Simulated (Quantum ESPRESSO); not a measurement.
# EuO: which magnetic order is lowest

Aim: find out which collinear order of EuO costs least.

Calculated with Quantum ESPRESSO 7.5; PBE with U = 6 eV on Eu f (atomic projectors); plane waves with SSSP 1.3 efficiency PBE potentials, no spin-orbit coupling.

### Step 1. Set-up

The structure is cubic, space group Fm-3m (No. 225). Conventional cell: a = 5.144 Å, b = 5.144 Å, c = 5.144 Å, α = 90.00°, β = 90.00°, γ = 90.00°. Eu has 6 O at 2.57 Å nearest. Nearest to O lie 6 Eu at 2.57 Å. Farther neighbours and most contacts between anions are not listed.

The cell comes from the Crystallography Open Database.

### Step 2. Run 1 (ferro +)

The signs are those of the starting moments on the seeded atoms, the atoms that are given a moment.

The input, pw.in:

```
&CONTROL
  calculation = 'scf'
  prefix = 'pwscf'
  outdir = './tmp'
  pseudo_dir = './pseudo'
  disk_io = 'nowf'
/
&SYSTEM
  ibrav = 0
  celldm(1) = 8
  nat = 2
  ntyp = 2
  ecutwfc = 55
  ecutrho = 440
  nbnd = 22
  occupations = 'smearing'
  smearing = 'fd'
  degauss = 0.00734986
  nspin = 2
  starting_magnetization(1) = 0.4118
  starting_magnetization(2) = 0
/
&ELECTRONS
  conv_thr = 4d-09
  electron_maxstep = 150
  mixing_beta = 0.3
/
ATOMIC_SPECIES
Eu    151.9640 Eu.paw.z_17.atompaw.wentzcovitch.v1.2.upf
O      15.9990 O.pbe-n-kjpaw_psl.0.1.UPF
CELL_PARAMETERS alat
   0.0000000000000    0.6075351382789    0.6075351382789
   0.6075351382789    0.0000000000000    0.6075351382789
   0.6075351382789    0.6075351382789    0.0000000000000
ATOMIC_POSITIONS crystal
Eu      0.0000000000    0.0000000000    0.0000000000
O       0.5000000000    0.5000000000    0.5000000000
K_POINTS automatic
10 10 10 0 0 0
HUBBARD {atomic}
U Eu-4f 6.0000
```

Command:

```console
OMP_NUM_THREADS=1 mpirun -n 4 pw.x -nk 4 -in pw.in > pw.out
```

Output:

```text
Program PWSCF v.7.5 starts

     file Eu.paw.z_17.atompaw.wentzcovitch.v1.2.upf: wavefunction(s)  6S 0P 5D 0D 4F 0F renormalized
     file O.pbe-n-kjpaw_psl.0.1.UPF: wavefunction(s)  2P renormalized
     Message from routine setup:
     using ibrav=0 with symmetry is DISCOURAGED, use correct ibrav instead

     K-points division:     npool     =       4
     Subspace diagonalization in iterative solution of the eigenvalue problem:

     G-vector sticks info
     --------------------
     sticks:   dense  smooth     PW     G-vecs:    dense   smooth      PW
     Sum        1417     721    223                35749    12627    2133

     Using Slab Decomposition

     bravais-lattice index     =            0
     lattice parameter (alat)  =       8.0000  a.u.
     unit-cell volume          =     229.6224 (a.u.)^3
     number of atoms/cell      =            2
     number of atomic types    =            2
     number of electrons       =        23.00
     number of Kohn-Sham states=           22
     kinetic-energy cutoff     =      55.0000  Ry
     charge density cutoff     =     440.0000  Ry
     scf convergence threshold =      4.0E-09
     mixing beta               =       0.3000
     number of iterations used =            8  plain     mixing
     Exchange-correlation= SLA  PW   PBX  PBC
                           (   1   4   3   4   0   0   0)
     Hubbard projectors: atomic
     Hubbard parameters of DFT+U (Dudarev formulation) in eV:
     U(Eu-4f) =  6.0000

     Internal variables: lda_plus_u =T, lda_plus_u_kind = 0

     Internal variables: orbital_resolved =F, hub_pot_fix =F, apply_U = F

     celldm(1)=   8.000000  celldm(2)=   0.000000  celldm(3)=   0.000000
     celldm(4)=   0.000000  celldm(5)=   0.000000  celldm(6)=   0.000000

     crystal axes: (cart. coord. in units of alat)
               a(1) = (   0.000000   0.607535   0.607535 )
               a(2) = (   0.607535   0.000000   0.607535 )
               a(3) = (   0.607535   0.607535   0.000000 )

     reciprocal axes: (cart. coord. in units 2 pi/alat)
               b(1) = ( -0.822998  0.822998  0.822998 )
               b(2) = (  0.822998 -0.822998  0.822998 )
               b(3) = (  0.822998  0.822998 -0.822998 )

     PseudoPot. # 1 for Eu read from file:
     Eu.paw.z_17.atompaw.wentzcovitch.v1.2.upf
     Pseudo is Projector augmented-wave + core cor, Zval = 17.0
     Generated using ATOMPAW code
     Shape of augmentation charge: BESSEL
     Using radial grid of 1109 points,  8 beta functions with:
                l(1) =   0
                l(2) =   0
                l(3) =   1
                l(4) =   1
                l(5) =   2
                l(6) =   2
                l(7) =   3
                l(8) =   3
     Q(r) pseudized with 0 coefficients

     PseudoPot. # 2 for O  read from file:
     O.pbe-n-kjpaw_psl.0.1.UPF
     Pseudo is Projector augmented-wave + core cor, Zval =  6.0
     Generated using "atomic" code by A. Dal Corso  v.5.0.99 svn rev. 10869
     Shape of augmentation charge: BESSEL
     Using radial grid of 1095 points,  4 beta functions with:
                l(1) =   0
                l(2) =   0
                l(3) =   1
                l(4) =   1
     Q(r) pseudized with 0 coefficients

     atomic species   valence    mass     pseudopotential
     Eu               17.00   151.96400     Eu( 1.00)
     O                 6.00    15.99900     O ( 1.00)

     Starting magnetic structure
     atomic species   magnetization
     Eu              0.412
     O               0.000

     48 Sym. Ops., with inversion, found

   Cartesian axes

     site n.     atom                  positions (alat units)
         1        Eu     tau(   1) = (   0.0000000   0.0000000   0.0000000  )
         2        O      tau(   2) = (   0.6075351   0.6075351   0.6075351  )

     number of k points=    47  Fermi-Dirac smearing, width (Ry)=  0.0073
                       cart. coord. in units 2pi/alat
        k(    1) = (   0.0000000   0.0000000   0.0000000), wk =   0.0010000
        k(    2) = (   0.0822998   0.0822998  -0.0822998), wk =   0.0080000
        k(    3) = (   0.1645995   0.1645995  -0.1645995), wk =   0.0080000
        k(    4) = (   0.2468993   0.2468993  -0.2468993), wk =   0.0080000
        k(    5) = (   0.3291991   0.3291991  -0.3291991), wk =   0.0080000
        [... 42 further k-points ...]

     Dense  grid:    35749 G-vectors     FFT dimensions: (  45,  45,  45)

     Smooth grid:    12627 G-vectors     FFT dimensions: (  36,  36,  36)

     Generating pointlists ...
     new r_m :   0.2506 (alat units)  2.0049 (a.u.) for type    1
     new r_m :   0.2506 (alat units)  2.0049 (a.u.) for type    2

     Initial potential from superposition of free atoms

     starting charge      22.9953, renormalised to      23.0000

     STARTING HUBBARD OCCUPATIONS:

     =================== HUBBARD OCCUPATIONS ===================
     ------------------------ ATOM    1 ------------------------
     Tr[ns(  1)] (up, down, total) =   6.00000  0.00000  6.00000
     Atomic magnetic moment for atom   1 =   6.00000
     [... lines left out ...]
     Number of occupied Hubbard levels =    6.0000

     Atomic wfc used for Hubbard projectors are NOT orthogonalized

     Starting wfcs are   36 randomized atomic wfcs
     Checking if some PAW data can be deallocated...

     Self-consistent Calculation

     iteration #  1     ecut=    55.00 Ry     beta= 0.30
     Davidson diagonalization with overlap
     ethr =  1.00E-02,  avg # of iterations =  6.5

     =================== HUBBARD OCCUPATIONS ===================
     ------------------------ ATOM    1 ------------------------
     Tr[ns(  1)] (up, down, total) =   6.99388  0.02069  7.01457
     Atomic magnetic moment for atom   1 =   6.97318
     [... lines left out ...]
     Number of occupied Hubbard levels =    7.0146

     total energy              =    -684.23086777 Ry
     estimated scf accuracy    <       0.79213609 Ry

     total magnetization       =     7.00 Bohr mag/cell
     absolute magnetization    =     7.22 Bohr mag/cell

     iteration #  2     ecut=    55.00 Ry     beta= 0.30
     Davidson diagonalization with overlap
     ethr =  3.44E-03,  avg # of iterations =  1.9

     total energy              =    -684.37162632 Ry
     estimated scf accuracy    <       0.12725587 Ry

     total magnetization       =     7.00 Bohr mag/cell
     absolute magnetization    =     7.30 Bohr mag/cell

     iteration #  3     ecut=    55.00 Ry     beta= 0.30
     Davidson diagonalization with overlap
     ethr =  5.53E-04,  avg # of iterations =  2.0

     total energy              =    -684.40947435 Ry
     estimated scf accuracy    <       0.03905812 Ry

     total magnetization       =     7.00 Bohr mag/cell
     absolute magnetization    =     7.26 Bohr mag/cell

     [... further iterations left out ...]

     iteration #  9     ecut=    55.00 Ry     beta= 0.30
     Davidson diagonalization with overlap
     ethr =  2.72E-08,  avg # of iterations =  2.3

     total energy              =    -684.42651604 Ry
     estimated scf accuracy    <       0.00000088 Ry

     total magnetization       =     7.00 Bohr mag/cell
     absolute magnetization    =     7.21 Bohr mag/cell

     iteration # 10     ecut=    55.00 Ry     beta= 0.30
     Davidson diagonalization with overlap
     ethr =  3.83E-09,  avg # of iterations =  2.2

     total energy              =    -684.42651631 Ry
     estimated scf accuracy    <       0.00000042 Ry

     total magnetization       =     7.00 Bohr mag/cell
     absolute magnetization    =     7.21 Bohr mag/cell

     iteration # 11     ecut=    55.00 Ry     beta= 0.30
     Davidson diagonalization with overlap
     ethr =  1.81E-09,  avg # of iterations =  1.7

     total energy              =    -684.42651637 Ry
     estimated scf accuracy    <       0.00000003 Ry

     total magnetization       =     7.00 Bohr mag/cell
     absolute magnetization    =     7.21 Bohr mag/cell

     iteration # 12     ecut=    55.00 Ry     beta= 0.30
     Davidson diagonalization with overlap
     ethr =  1.29E-10,  avg # of iterations =  2.4

     Magnetic moment per site  (integrated on atomic sphere of radius R)
     atom   1 (R=0.251)  charge= 13.8705  magn=  6.7263
     atom   2 (R=0.251)  charge=  6.4903  magn= -0.0899

     End of self-consistent calculation

     =================== HUBBARD OCCUPATIONS ===================
     ------------------------ ATOM    1 ------------------------
     Tr[ns(  1)] (up, down, total) =   6.89854  0.02230  6.92084
     Atomic magnetic moment for atom   1 =   6.87624
     [... lines left out ...]
     Number of occupied Hubbard levels =    6.9208

     [... lines left out ...]
     the Fermi energy is    13.3615 ev

!    total energy              =    -684.42651638 Ry
     total all-electron energy =      -793.273409 Ry
     estimated scf accuracy    <          1.2E-09 Ry
     smearing contrib. (-TS)   =      -0.00035837 Ry
     internal energy E=F+TS    =    -684.42615801 Ry

     The total energy is F=E-TS. E is the sum of the following terms:
     one-electron contribution =     -67.05998401 Ry
     hartree contribution      =      54.02352088 Ry
     xc contribution           =     -28.98166567 Ry
     ewald contribution        =    -176.16117722 Ry
     Hubbard energy            =       0.02692014 Ry
     one-center paw contrib.   =    -466.27377214 Ry

     total magnetization       =     7.00 Bohr mag/cell
     absolute magnetization    =     7.21 Bohr mag/cell

     convergence has been achieved in  12 iterations

=------------------------------------------------------------------------------=
   JOB DONE.
=------------------------------------------------------------------------------=
```

Elapsed: 66 s, on 4 MPI ranks of Arm Neoverse N1, shared host; peak memory 0.55 GiB; 4.4 min of CPU time.

Spin moment in the atom's sphere by atom:

| atom | spin moment in the atom's sphere (μB) |
| --- | --- |
| Eu1 | 6.73 |
| O2 | -0.09 |

Numbers from this step:

```yaml
smearing_term_ts: 0.004876 eV
magnetization: 7 μB
absolute_magnetization: 7.207 μB
final_state: ferromagnetic
```

Spin density in the ac plane of the conventional cell at fractional y = 0.000, with atoms of Eu and O within 0.2 Å of it.

Ten even steps from '0' (-0.1 e/Å³) to '9' (7.8 e/Å³), each cell a mean:
```
84000000000026
21000000000002
00000000000000
00000000000000
00000001000000
00000145200000
00000289510000
00000268400000
00000022100000
00000000000000
00000000000000
10000000000000
52000000000014
95100000000028
```
Columns run along a (5.1 Å), rows up along c (5.1 Å), edges of the conventional cell, whose origin can differ from the input's. Atoms in or near the plane, at fractional coordinates: Eu at (0.00, 0.00), Eu at (0.50, 0.50), O at (0.50, 0.00), O at (0.00, 0.50).

Valence density in the ac plane of the conventional cell at fractional y = 0.000, with atoms of Eu and O within 0.2 Å of it. It is the smooth field of the valence electrons, not physical close to the nuclei.

Ten even steps from '_' (0 e/Å³) to '@' (10 e/Å³), each cell a mean:
```
%%++..____..==++::______--##
--::________....________..--
____________________________
____________________________
____________....____________
--..______::++**--________::
++--______--%%@@**..____..++
++::______--##%%++..____..==
..________..----::________..
____________________________
____________________________
..________________________..
**--________::--..______::++
@@**..____..++++--______--%%
```
Columns run along a (5.1 Å), rows up along c (5.1 Å), edges of the conventional cell, whose origin can differ from the input's. Atoms in or near the plane, at fractional coordinates: Eu at (0.00, 0.00), Eu at (0.50, 0.50), O at (0.50, 0.00), O at (0.00, 0.50).

(Part 1 of 3 ends here.)

[Logs and program files are shortened in this print: banners, set-up blocks, solver, clock and traceback lines can be left out without a mark of their own.]

[Logs are printed without paths, hosts, clocks, repeated set-up lines and the standing remarks that a program may print on its own settings, such as how far it seeks lower states.]

[Hosts, paths, dates, database ids (printed as entryN), source tags and the programs' standing remarks are cut or masked in the printed files.]

[Where a cell is said to come from a database of computed structures, the database is the Materials Project.]
